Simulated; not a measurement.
# Ba_Al (+1) in a 54-atom cell of AlN (F-43m)

Wanted: the geometry of Ba_Al at charge +1 in AlN (F-43m), and the states that it brings. We take a cell of 54 host atoms with 1 Al taken out and 1 Ba put in.

Method: plane-wave PAW DFT, r2SCAN; relaxation and single points of a defect supercell at fixed charge in a uniform background.

### Step 1. Starting point

The cell holds 54 atoms: 26 Al, 27 N and 1 Ba. Cell: a = 9.269 Å, b = 9.269 Å, c = 9.269 Å, α = 60.0°, β = 60.0°, γ = 60.0°. It derives from AlN (space group F-43m). Nearest the centre at fractional (0.333, 0.667, 0.667): Ba35 at 0.00 Å, N34 at 1.89 Å, N30 at 1.89 Å, N18 at 1.89 Å, N36 at 1.89 Å, Al23 at 3.09 Å, Al31 at 3.09 Å, Al5 at 3.09 Å. The cell carries charge +1.

Structure file:

```xyz
54
Lattice="0.0000 6.5542 6.5542 6.5542 0.0000 6.5542 6.5542 6.5542 0.0000" Properties=species:S:1:pos:R:3 pbc="T T T"
Al    0.0000    0.0000    0.0000
N     1.0924    1.0924    1.0924
Al    2.1847    2.1847    0.0000
N     3.2771    3.2771    1.0924
Al    4.3695    4.3695    0.0000
N     5.4618    5.4618    1.0924
Al    2.1847    0.0000    2.1847
N     3.2771    1.0924    3.2771
Al    4.3695    2.1847    2.1847
N     5.4618    3.2771    3.2771
Al    6.5542    4.3695    2.1847
N     7.6466    5.4618    3.2771
Al    4.3695    0.0000    4.3695
N     5.4618    1.0924    5.4618
Al    6.5542    2.1847    4.3695
N     7.6466    3.2771    5.4618
Al    8.7389    4.3695    4.3695
N     9.8313    5.4618    5.4618
Al    0.0000    2.1847    2.1847
N     1.0924    3.2771    3.2771
Al    2.1847    4.3695    2.1847
N     3.2771    5.4618    3.2771
Al    4.3695    6.5542    2.1847
N     5.4618    7.6466    3.2771
Al    2.1847    2.1847    4.3695
N     3.2771    3.2771    5.4618
Al    4.3695    4.3695    4.3695
N     5.4618    5.4618    5.4618
Al    6.5542    6.5542    4.3695
N     7.6466    7.6466    5.4618
Al    4.3695    2.1847    6.5542
N     5.4618    3.2771    7.6466
Al    6.5542    4.3695    6.5542
N     7.6466    5.4618    7.6466
Ba    8.7389    6.5542    6.5542
N     9.8313    7.6466    7.6466
Al    0.0000    4.3695    4.3695
N     1.0924    5.4618    5.4618
Al    2.1847    6.5542    4.3695
N     3.2771    7.6466    5.4618
Al    4.3695    8.7389    4.3695
N     5.4618    9.8313    5.4618
Al    2.1847    4.3695    6.5542
N     3.2771    5.4618    7.6466
Al    4.3695    6.5542    6.5542
N     5.4618    7.6466    7.6466
Al    6.5542    8.7389    6.5542
N     7.6466    9.8313    7.6466
Al    4.3695    4.3695    8.7389
N     5.4618    5.4618    9.8313
Al    6.5542    6.5542    8.7389
N     7.6466    7.6466    9.8313
Al    8.7389    8.7389    8.7389
N     9.8313    9.8313    9.8313
```

Known beforehand: the electronic dielectric constant, 4.64, and the static one, 8.51, computed on the host (DFPT, PBEsol, on the r2SCAN cell), and a cell off the functional's own equilibrium shifts the ionic part.

The cell's shortest repeat is 9.3 Å.

### Step 2. Relaxing the atoms, r2SCAN

Random displacements of about 0.05 Å break the site symmetry at the start, so that the relaxation can reach a distorted minimum if there is one. Forces are taken at one point at (¼, ¼, ¼). The cell holds 1 electron fewer than the neutral one, with a uniform background that keeps it neutral on the whole.

Contents of qp1.relax/input.yaml:

```yaml
crystal:
  lattice:
    - [0.0, 6.55418986, 6.55418986]
    - [6.55418986, 0.0, 6.55418986]
    - [6.55418986, 6.55418986, 0.0]
  atoms:
    - { symbol: Al, position: [0.0, 0.0, 0.0] }
    - { symbol: "N", position: [0.08333333, 0.08333333, 0.08333333] }
    - { symbol: Al, position: [0.0, 0.0, 0.33333333] }
    - { symbol: "N", position: [0.08333333, 0.08333333, 0.41666667] }
    - { symbol: Al, position: [0.0, 0.0, 0.66666667] }
    - { symbol: "N", position: [0.08333333, 0.08333333, 0.75] }
    - { symbol: Al, position: [0.0, 0.33333333, 0.0] }
    - { symbol: "N", position: [0.08333333, 0.41666667, 0.08333333] }
    - { symbol: Al, position: [0.0, 0.33333333, 0.33333333] }
    - { symbol: "N", position: [0.08333333, 0.41666667, 0.41666667] }
    - { symbol: Al, position: [0.0, 0.33333333, 0.66666667] }
    - { symbol: "N", position: [0.08333333, 0.41666667, 0.75] }
    - { symbol: Al, position: [0.0, 0.66666667, 0.0] }
    - { symbol: "N", position: [0.08333333, 0.75, 0.08333333] }
    - { symbol: Al, position: [0.0, 0.66666667, 0.33333333] }
    - { symbol: "N", position: [0.08333333, 0.75, 0.41666667] }
    - { symbol: Al, position: [0.0, 0.66666667, 0.66666667] }
    - { symbol: "N", position: [0.08333333, 0.75, 0.75] }
    - { symbol: Al, position: [0.33333333, 0.0, 0.0] }
    - { symbol: "N", position: [0.41666667, 0.08333333, 0.08333333] }
    - { symbol: Al, position: [0.33333333, 0.0, 0.33333333] }
    - { symbol: "N", position: [0.41666667, 0.08333333, 0.41666667] }
    - { symbol: Al, position: [0.33333333, 0.0, 0.66666667] }
    - { symbol: "N", position: [0.41666667, 0.08333333, 0.75] }
    - { symbol: Al, position: [0.33333333, 0.33333333, 0.0] }
    - { symbol: "N", position: [0.41666667, 0.41666667, 0.08333333] }
    - { symbol: Al, position: [0.33333333, 0.33333333, 0.33333333] }
    - { symbol: "N", position: [0.41666667, 0.41666667, 0.41666667] }
    - { symbol: Al, position: [0.33333333, 0.33333333, 0.66666667] }
    - { symbol: "N", position: [0.41666667, 0.41666667, 0.75] }
    - { symbol: Al, position: [0.33333333, 0.66666667, 0.0] }
    - { symbol: "N", position: [0.41666667, 0.75, 0.08333333] }
    - { symbol: Al, position: [0.33333333, 0.66666667, 0.33333333] }
    - { symbol: "N", position: [0.41666667, 0.75, 0.41666667] }
    - { symbol: Ba, position: [0.33333333, 0.66666667, 0.66666667] }
    - { symbol: "N", position: [0.41666667, 0.75, 0.75] }
    - { symbol: Al, position: [0.66666667, 0.0, 0.0] }
    - { symbol: "N", position: [0.75, 0.08333333, 0.08333333] }
    - { symbol: Al, position: [0.66666667, 0.0, 0.33333333] }
    - { symbol: "N", position: [0.75, 0.08333333, 0.41666667] }
    - { symbol: Al, position: [0.66666667, 0.0, 0.66666667] }
    - { symbol: "N", position: [0.75, 0.08333333, 0.75] }
    - { symbol: Al, position: [0.66666667, 0.33333333, 0.0] }
    - { symbol: "N", position: [0.75, 0.41666667, 0.08333333] }
    - { symbol: Al, position: [0.66666667, 0.33333333, 0.33333333] }
    - { symbol: "N", position: [0.75, 0.41666667, 0.41666667] }
    - { symbol: Al, position: [0.66666667, 0.33333333, 0.66666667] }
    - { symbol: "N", position: [0.75, 0.41666667, 0.75] }
    - { symbol: Al, position: [0.66666667, 0.66666667, 0.0] }
    - { symbol: "N", position: [0.75, 0.75, 0.08333333] }
    - { symbol: Al, position: [0.66666667, 0.66666667, 0.33333333] }
    - { symbol: "N", position: [0.75, 0.75, 0.41666667] }
    - { symbol: Al, position: [0.66666667, 0.66666667, 0.66666667] }
    - { symbol: "N", position: [0.75, 0.75, 0.75] }
  host:
    repeats: [3, 3, 3]
    atoms:
      - { symbol: Al, position: [0.0, 0.0, 0.0] }
      - { symbol: "N", position: [0.25, 0.25, 0.25] }
total_charge: 1
basis:
  ecutwfc: 500
  xc_grid: 2
hamiltonian:
  xc: r2scan
  pseudopotentials: { kind: paw, paw: { folder: soft_1 } }
kpoints:
  mp_grid: { grid: [1, 1, 1], shift: [0.25, 0.25, 0.25] }
scf:
  occupations: { method: fixed }
  max_iter: 60
output:
  forces: true
  charged_corrections:
    epsilon: 4.64
    static_epsilon: 8.51
    defect_position: [0.333333, 0.666667, 0.666667]
relax:
  f_tol: 0.02
  max_steps: 80
  random_displacement: { amplitude: 0.05, seed: 8279 }
checkpoint:
  write: "../qp1.relax.run"
  compress: false
  write_wavefunctions: true
  write_every: 100000
```

Started as:

```console
> dft run input.yaml --threads 4 --pin off --max-ram 7536MiB --backend cpu --events-out ev --progress --plain --runs-dir out
```

Numbers of over 12 decimals in the logs are rounded to 6 here.

Output:

```text
[... repeated set-up lines and file paths are left out, and long positions are rounded to six places ...]
Engine: dft, aarch64-unknown-linux-gnu
Pseudopotentials: kind: paw
Pseudopotential: Al, paw, valence charge 3, recommended cutoff 500 eV (meta_gga), soft_1/Al.paw
Pseudopotential: N, paw, valence charge 5, recommended cutoff 500 eV (meta_gga), soft_1/N.paw
Pseudopotential: Ba, paw, valence charge 10, recommended cutoff 500 eV (meta_gga), soft_1/Ba.paw
Functional definition: r2SCAN
  parameter k0 = 0.174
  parameter k1 = 0.065
  parameter a1 = 4.9479
  exchange = r2scan_x(k0 = k0, k1 = k1, a1 = a1)
  correlation = r2scan_c
Crystal: 54 atoms, lattice volume = 563.102 Å³
Basis set: ecut = 500 eV, 14331 PW (Γ), exchange–correlation on 144×144×144 points (8 copies of the dense FFT grid, shifted against one another)
Bands: 165, of which v1, the nominal top of the filled ones, is band 111 counted from 1 (110 counted from 0)
Symmetry: 1 space group operations
k-points: 1
Non-local potential: Al, projectors of the file, l = 0: 2, l = 1: 2, l = 2: 1
Non-local potential: N, projectors of the file, l = 0: 2, l = 1: 2, l = 2: 1
Non-local potential: Ba, projectors of the file, l = 0: 3, l = 1: 2, l = 2: 2, l = 3: 2
PAW form: soft (Blöchl's): semilocal exchange-correlation on the pseudo side does not see the compensation charge
PAW frozen core: Al, regenerated for the run's functional (the file was generated under x = pbe(κ = 0.804, μ = 0.219515), c = pbe(β = 0.066725))
PAW frozen core: N, regenerated for the run's functional (the file was generated under x = pbe(κ = 0.804, μ = 0.219515), c = pbe(β = 0.066725))
PAW frozen core: Ba, regenerated for the run's functional (the file was generated under x = pbe(κ = 0.804, μ = 0.219515), c = pbe(β = 0.066725))
PAW one-centre angular grid: Al, 302 points (default); XC on 160 Gauss nodes
PAW one-centre angular grid: N, 302 points (default); XC on 160 Gauss nodes
PAW one-centre angular grid: Ba, 302 points (default); XC on 160 Gauss nodes
Initial density: superposition of atomic densities (chi_scale 0.1, normalization cell, long waves kept (reshape's long-wave potential 0.14 eV rms))
Initial wavefunctions: pseudopotential atomic-orbital guess
Functional: x = r2scan, c = r2scan; τ floored in thin density (d = 2e-4 eV/Å³)
SCF iter   1: F=—  HF=-30516.942922 eV  |F-HF|=—  |Δ(HF+E_count)|=         —  Δρ=1.43e-1  dr2=1.76e2  dr2_τ=1.60e1  ethr=3.10e-3  ⟨swp⟩=5.0  Hψ=568  notcnv=0  defer=52
preconditioner: auto → Resta (q_TF=auto, 2.336 Å⁻¹)  ε∞=3.4  [insulator: Δε(μ)=0.063 eV  Ē_g=15.079 eV  n_scr=112 (ndim 8)  ℏωp=23.2 eV  f_vac=0.000  ε∞_Penn≈3.4]
SCF iter   2: F=—  HF=-30477.705605 eV  |F-HF|=—  |Δ(HF+E_count)|=    3.92e1  Δρ=5.51e-2  dr2=1.47e1  dr2_τ=3.65e0  ethr=3.10e-3  ⟨swp⟩=4.0  Hψ=338  notcnv=0  defer=52
SCF iter   3: F=—  HF=-30479.052292 eV  |F-HF|=—  |Δ(HF+E_count)|=    1.35e0  Δρ=3.47e-2  dr2=4.64e0  dr2_τ=4.60e-1  ethr=3.10e-3  ⟨swp⟩=2.0  Hψ=265  notcnv=0  defer=49
SCF iter   4: F=—  HF=-30479.811099 eV  |F-HF|=—  |Δ(HF+E_count)|=   7.59e-1  Δρ=2.69e-2  dr2=3.63e0  dr2_τ=3.67e-1  ethr=2.09e-3  ⟨swp⟩=3.0  Hψ=286  notcnv=0  defer=52
SCF iter   5: F=—  HF=-30479.335767 eV  |F-HF|=—  |Δ(HF+E_count)|=   4.75e-1  Δρ=1.03e-2  dr2=4.77e-1  dr2_τ=4.24e-2  ethr=1.64e-3  ⟨swp⟩=3.0  Hψ=229  notcnv=0  defer=52
SCF iter   6: F=—  HF=-30479.313807 eV  |F-HF|=—  |Δ(HF+E_count)|=   2.20e-2  Δρ=5.69e-3  dr2=1.73e-1  dr2_τ=2.05e-2  ethr=2.15e-4  ⟨swp⟩=3.0  Hψ=286  notcnv=0  defer=52
SCF iter   7: F=—  HF=-30479.298597 eV  |F-HF|=—  |Δ(HF+E_count)|=   1.52e-2  Δρ=2.54e-3  dr2=2.87e-2  dr2_τ=2.71e-3  ethr=7.78e-5  ⟨swp⟩=3.0  Hψ=229  notcnv=0  defer=52
SCF iter   8: F=—  HF=-30479.298526 eV  |F-HF|=—  |Δ(HF+E_count)|=   7.08e-5  Δρ=1.36e-3  dr2=1.00e-2  dr2_τ=9.52e-4  ethr=1.29e-5  ⟨swp⟩=2.0  Hψ=227  notcnv=0  defer=52
SCF iter   9: F=—  HF=-30479.297896 eV  |F-HF|=—  |Δ(HF+E_count)|=   6.31e-4  Δρ=4.31e-4  dr2=7.57e-4  dr2_τ=8.19e-5  ethr=4.52e-6  ⟨swp⟩=2.0  Hψ=226  notcnv=0  defer=52
SCF iter  10: F=—  HF=-30479.297806 eV  |F-HF|=—  |Δ(HF+E_count)|=   8.97e-5  Δρ=4.28e-4  dr2=7.59e-4  dr2_τ=3.88e-5  ethr=3.41e-7  ⟨swp⟩=2.0  Hψ=246  notcnv=0  defer=52
SCF iter  11: F=—  HF=-30479.297861 eV  |F-HF|=—  |Δ(HF+E_count)|=   5.50e-5  Δρ=5.55e-4  dr2=1.29e-3  dr2_τ=7.38e-5  ethr=3.41e-7  ⟨swp⟩=1.0  Hψ=116  notcnv=0  defer=52
SCF iter  12: F=—  HF=-30479.297829 eV  |F-HF|=—  |Δ(HF+E_count)|=   3.18e-5  Δρ=1.87e-4  dr2=1.46e-4  dr2_τ=2.01e-6  ethr=3.41e-7  ⟨swp⟩=1.0  Hψ=116  notcnv=0  defer=52
SCF iter  13: F=—  HF=-30479.297829 eV  |F-HF|=—  |Δ(HF+E_count)|=   5.47e-8  Δρ=5.57e-5  dr2=1.29e-5  dr2_τ=1.57e-6  ethr=6.58e-8  ⟨swp⟩=1.0  Hψ=116  notcnv=0  defer=52
SCF iter  14: F=-30479.297824 eV  HF=-30479.297829 eV  |F-HF|=5.55e-6  |Δ(HF+E_count)|=   2.77e-7  Δρ=4.71e-5  dr2=8.94e-6  dr2_τ=1.66e-7  ethr=4.50e-9  ⟨swp⟩=3.0  Hψ=390  notcnv=0
SCF 1 converged in 14 iterations: F = -30479.297824 eV  dr2 = 8.94e-6
  greatest PAW one-centre occupation: 0.965 electrons in one spin orbital (limit 2), on the Ba atom at site 34 (counted from 0), in its partial waves of l = 0
relax step   1: F+E_penalty+E_count = -30479.29782376 eV  Δ(F+E_penalty+E_count) = +0.000e0 eV  max|allowed force component| = 8.798e0 eV/Å  Δτ_max = 0.0000 Å  (14 SCF iters, dr2 threshold 1.00e-5 eV, accepted)
[... the SCF cycles and remarks between the steps are left out from here to the last step ...]
relax step   2: F+E_penalty+E_count = -30486.05512872 eV  Δ(F+E_penalty+E_count) = -6.757e0 eV  max|allowed force component| = 4.511e0 eV/Å  Δτ_max = 0.1948 Å  (9 SCF iters, dr2 threshold 1.00e-4 eV, accepted)
relax step   3: F+E_penalty+E_count = -30488.98651271 eV  Δ(F+E_penalty+E_count) = -2.931e0 eV  max|allowed force component| = 1.061e0 eV/Å  Δτ_max = 0.1949 Å  (10 SCF iters, dr2 threshold 1.00e-4 eV, accepted)
relax step   4: F+E_penalty+E_count = -30489.37214149 eV  Δ(F+E_penalty+E_count) = -3.856e-1 eV  max|allowed force component| = 7.815e-1 eV/Å  Δτ_max = 0.1406 Å  (9 SCF iters, dr2 threshold 7.04e-5 eV, accepted)
relax step   5: F+E_penalty+E_count = -30489.49573919 eV  Δ(F+E_penalty+E_count) = -1.236e-1 eV  max|allowed force component| = 8.228e-1 eV/Å  Δτ_max = 0.0852 Å  (9 SCF iters, dr2 threshold 3.82e-5 eV, accepted)
relax step   6: F+E_penalty+E_count = -30489.64270956 eV  Δ(F+E_penalty+E_count) = -1.470e-1 eV  max|allowed force component| = 1.152e0 eV/Å  Δτ_max = 0.1936 Å  (7 SCF iters, dr2 threshold 1.00e-4 eV, accepted)
relax step   7: F+E_penalty+E_count = -30489.77960674 eV  Δ(F+E_penalty+E_count) = -1.369e-1 eV  max|allowed force component| = 5.066e-1 eV/Å  Δτ_max = 0.0616 Å  (7 SCF iters, dr2 threshold 1.00e-4 eV, accepted)
relax step   8: F+E_penalty+E_count = -30489.79631668 eV  Δ(F+E_penalty+E_count) = -1.671e-2 eV  max|allowed force component| = 9.740e-1 eV/Å  Δτ_max = 0.2000 Å  (7 SCF iters, dr2 threshold 4.96e-5 eV, accepted)
relax step   9: F+E_penalty+E_count = -30489.86876590 eV  Δ(F+E_penalty+E_count) = -7.245e-2 eV  max|allowed force component| = 2.674e-1 eV/Å  Δτ_max = 0.0904 Å  (7 SCF iters, dr2 threshold 1.00e-4 eV, accepted)
relax step  10: F+E_penalty+E_count = -30489.87620058 eV  Δ(F+E_penalty+E_count) = -7.435e-3 eV  max|allowed force component| = 1.064e-1 eV/Å  Δτ_max = 0.0251 Å  (6 SCF iters, dr2 threshold 5.39e-6 eV, accepted)
relax step  11: F+E_penalty+E_count = -30489.86743049 eV  Δ(F+E_penalty+E_count) = +8.770e-3 eV  max|allowed force component| = 2.589e-1 eV/Å  Δτ_max = 0.0564 Å  (8 SCF iters, dr2 threshold 8.53e-7 eV, rejected (line search))
SCF iter   1: F=—  HF=-30489.881032 eV  |F-HF|=—  |Δ(HF+E_count)|=         —  Δρ=2.58e-3  dr2=4.40e-2  dr2_τ=7.23e-2  ethr=2.00e-4  ⟨swp⟩=5.0  Hψ=356  notcnv=0  defer=52
SCF iter   2: F=—  HF=-30489.881164 eV  |F-HF|=—  |Δ(HF+E_count)|=   1.32e-4  Δρ=1.54e-3  dr2=1.22e-2  dr2_τ=1.50e-3  ethr=1.98e-5  ⟨swp⟩=3.0  Hψ=286  notcnv=0  defer=52
SCF iter   3: F=—  HF=-30489.879970 eV  |F-HF|=—  |Δ(HF+E_count)|=   1.19e-3  Δρ=8.89e-4  dr2=5.79e-3  dr2_τ=5.81e-4  ethr=5.49e-6  ⟨swp⟩=3.0  Hψ=228  notcnv=0  defer=52
SCF iter   4: F=—  HF=-30489.879467 eV  |F-HF|=—  |Δ(HF+E_count)|=   5.02e-4  Δρ=4.26e-4  dr2=1.27e-3  dr2_τ=1.71e-4  ethr=2.61e-6  ⟨swp⟩=2.0  Hψ=227  notcnv=0  defer=50
SCF iter   5: F=—  HF=-30489.879347 eV  |F-HF|=—  |Δ(HF+E_count)|=   1.20e-4  Δρ=1.38e-4  dr2=6.21e-5  dr2_τ=3.13e-6  ethr=5.73e-7  ⟨swp⟩=2.0  Hψ=157  notcnv=0  defer=49
SCF iter   6: F=—  HF=-30489.879139 eV  |F-HF|=—  |Δ(HF+E_count)|=   2.08e-4  Δρ=3.97e-5  dr2=1.00e-5  dr2_τ=1.58e-6  ethr=2.80e-8  ⟨swp⟩=2.0  Hψ=227  notcnv=0  defer=49
SCF iter   7: F=—  HF=-30489.879138 eV  |F-HF|=—  |Δ(HF+E_count)|=   9.46e-7  Δρ=1.19e-5  dr2=6.59e-7  dr2_τ=8.83e-8  ethr=4.52e-9  ⟨swp⟩=2.0  Hψ=223  notcnv=0  defer=49
SCF iter   8: F=-30489.879138 eV  HF=-30489.879138 eV  |F-HF|=3.30e-8  |Δ(HF+E_count)|=   1.49e-7  Δρ=4.28e-6  dr2=5.91e-8  dr2_τ=6.36e-9  ethr=4.50e-11  ⟨swp⟩=2.0  Hψ=480  notcnv=0
SCF 12 converged in 8 iterations: F = -30489.879138 eV  dr2 = 5.91e-8
relax step  12: F+E_penalty+E_count = -30489.87913815 eV  Δ(F+E_penalty+E_count) = -2.938e-3 eV  max|allowed force component| = 1.868e-2 eV/Å  Δτ_max = 0.0275 Å  (8 SCF iters, accepted)
NSCF: frozen V_eff on 1 k-points
the band table was solved once a step of the walk had ended and its energy, with any forces and stress, was formed, with the checks that follow a solve (940 applications of the Hamiltonian). They found nothing against the state; [...]
iter 1 solved again at ethr=2.66e-11 eV; its pass at ethr=3.10e-3 eV (dr2=5.91e-8 eV) is discarded
SCF iter   1: F=—  HF=-30489.879138 eV  |F-HF|=—  |Δ(HF+E_count)|=         —  Δρ=4.28e-6  dr2=5.91e-8  dr2_τ=6.36e-9  ethr=2.66e-11  ⟨swp⟩=1.0  Hψ=459  notcnv=0
SCF iter   2: F=-30489.879138 eV  HF=-30489.879138 eV  |F-HF|=1.50e-8  |Δ(HF+E_count)|=   2.90e-8  Δρ=2.52e-6  dr2=2.04e-8  dr2_τ=1.39e-9  ethr=2.66e-11  ⟨swp⟩=3.0  Hψ=390  notcnv=0
SCF 13 converged in 2 iterations: F = -30489.879138 eV  dr2 = 2.04e-8
NSCF: frozen V_eff on 1 k-points
the band table was solved once a step of the walk had ended and its energy, with any forces and stress, was formed, with the checks that follow a solve (637 applications of the Hamiltonian). They found nothing against the state; [...]
SCF converged after 2 iterations
Free energy (F): -30489.879138 eV
Harris-Foulkes:  -30489.879138 eV  (|F-HF|=1.50e-8)
Internal energy: -30489.879138 eV  (E = F + TS)
E sigma→0 (E₀):  -30489.879138 eV
Fermi energy:    8.017198 eV
--- Per-component energies (eV) ---
  E_band       = 362.949075
  E_kinetic    = 4409.745805
  E_local      = -5820.743671  (includes V_loc(G=0)·N_el)
  E_nonlocal   = 1266.106805
  E_hartree    = 2162.042405
  E_xc         = -2744.450389
  E_vxc        = -3284.629293  (∫ρ·V_xc dr)
  E_paw        = -21087.413065  (= ΣΔE_a)
  E_vpaw       = -706.490532  (= ΣTr[D̂ρ^β])
  E_aug_tail   = -0.000109  (compensation charges beyond the density's cutoff)
  E_vtau       = 174.875229  (kinetic-family band-sum trace: ∫τ·v_τ [+ j·A + Jᵃ·Aᵃ] dr)
  E_ewald      = -8672.876278
  E_core_change = -2.290641  (= ΣΔE_core)
  E_smearing   = -0.000000  (= −TS)
  E_closure    = -0.000000  (closes the sum)
  E_deformation_potential = 18.002434  (in the stress; not in F)
  Σ components = -30489.879138   (vs F -30489.879138, Δ=0.00e0)
--- Forces (eV/Å), atoms counted from 1 ---
  atom   1  Al    -0.00158895    -0.00157371     0.00005061
  atom   2  N     -0.00153066     0.00314650     0.00166369
  [... 2 atoms left out ...]
  atom   5  Al     0.00036402     0.00113728    -0.00481287
  [... 7 atoms left out ...]
  atom  13  Al    -0.00145901     0.01837186     0.00797137
  [... 4 atoms left out ...]
  atom  18  N     -0.00969848     0.00475498    -0.00100890
  [... 4 atoms left out ...]
  atom  23  Al     0.00300089     0.00253525     0.00040340
  [... 6 atoms left out ...]
  atom  30  N     -0.00795985     0.00326027    -0.00495166
  atom  31  Al    -0.00536719    -0.00551758     0.00034234
  [... 2 atoms left out ...]
  atom  34  N     -0.01228778    -0.00514491     0.00433618
  atom  35  Ba    -0.00164547     0.00968685     0.00754875
  atom  36  N     -0.00763151    -0.00627289    -0.00546728
  [... 16 atoms left out ...]
  atom  53  Al    -0.00300294    -0.00231502    -0.00185348
  [... 1 atom left out ...]
  max |Σ_I F_I| component: 2.16e-2 eV/Å
--- Charged-cell corrections in eV (Makov–Payne, q = +1.000 e, ε = 8.510) ---
  F (periodic)     = -30489.879138  (uncorrected; the corrections below are reported, never added to it)
  E_corr1          = +0.295917  (monopole, q²α_M/2εL)
  F Makov-Payne    = -30489.583221  (F + E_corr1; no measured alignment; for a localised charge, not one spread in a band: unchecked)
  no potential alignment in this run, which stands beside a crystal: run the host's input off dft write-host-input, and read the two finished runs by dft place-levels (neither reads a slab, a wire or a sheet, whose cell leaves a vacuum)
--- Band table (eV) ---
  k-point 0: bands = ["-18.3520", "-8.6722", "-8.4274", "-7.8490", [... 157 left out ...] "18.4519", "18.5966", "18.6556", "18.7235"]
--- Relaxed structure (12 steps of the walk, 11 accepted, 0 SCFs on fresh bases) ---
  F+E_penalty+E_count = -30489.87913815 eV   max|allowed force component| = 1.868e-2 eV/Å
  atoms:
    - { symbol: Al, position: [0.001610, -0.001389, 0.001408] }
    - { symbol: N, position: [0.084545, 0.082756, 0.085000] }
    [... 2 atoms left out ...]
    - { symbol: Al, position: [-0.018021, 0.018659, 0.670512] }
    [... 7 atoms left out ...]
    - { symbol: Al, position: [-0.010261, 0.660817, 0.023521] }
    [... 4 atoms left out ...]
    - { symbol: N, position: [0.000524, 0.772971, 0.791103] }
    [... 4 atoms left out ...]
    - { symbol: Al, position: [0.337338, 0.001574, 0.666494] }
    [... 6 atoms left out ...]
    - { symbol: N, position: [0.431604, 0.391951, 0.752045] }
    - { symbol: Al, position: [0.338148, 0.665571, -0.002717] }
    [... 2 atoms left out ...]
    - { symbol: N, position: [0.452275, 0.756687, 0.364135] }
    - { symbol: Ba, position: [0.285233, 0.699030, 0.647438] }
    - { symbol: N, position: [0.427977, 0.759412, 0.755496] }
    [... 16 atoms left out ...]
    - { symbol: Al, position: [0.666608, 0.665425, 0.667618] }
    [... 1 atom left out ...]
```

Run time: 1.8 min. Hardware: 4 threads of Arm Neoverse V1, shared host; peak memory 1.2 GiB; 7.1 min of CPU time.

(Continued in part 2 of 2.)

[Logs are printed without paths, hosts, clocks, repeated set-up lines and the standing remarks that a program may print on its own settings, such as how far it seeks lower states.]

[Hosts, paths, dates, database ids (printed as entryN), source tags and the programs' standing remarks are cut or masked in the printed files.]

[A defect's name tells the site on which it was built; relaxed atoms can leave that site.]

[For some hosts the program warned that the k-mesh of the response run may be too coarse for force constants and the static dielectric constant; such warnings are not shown here.]
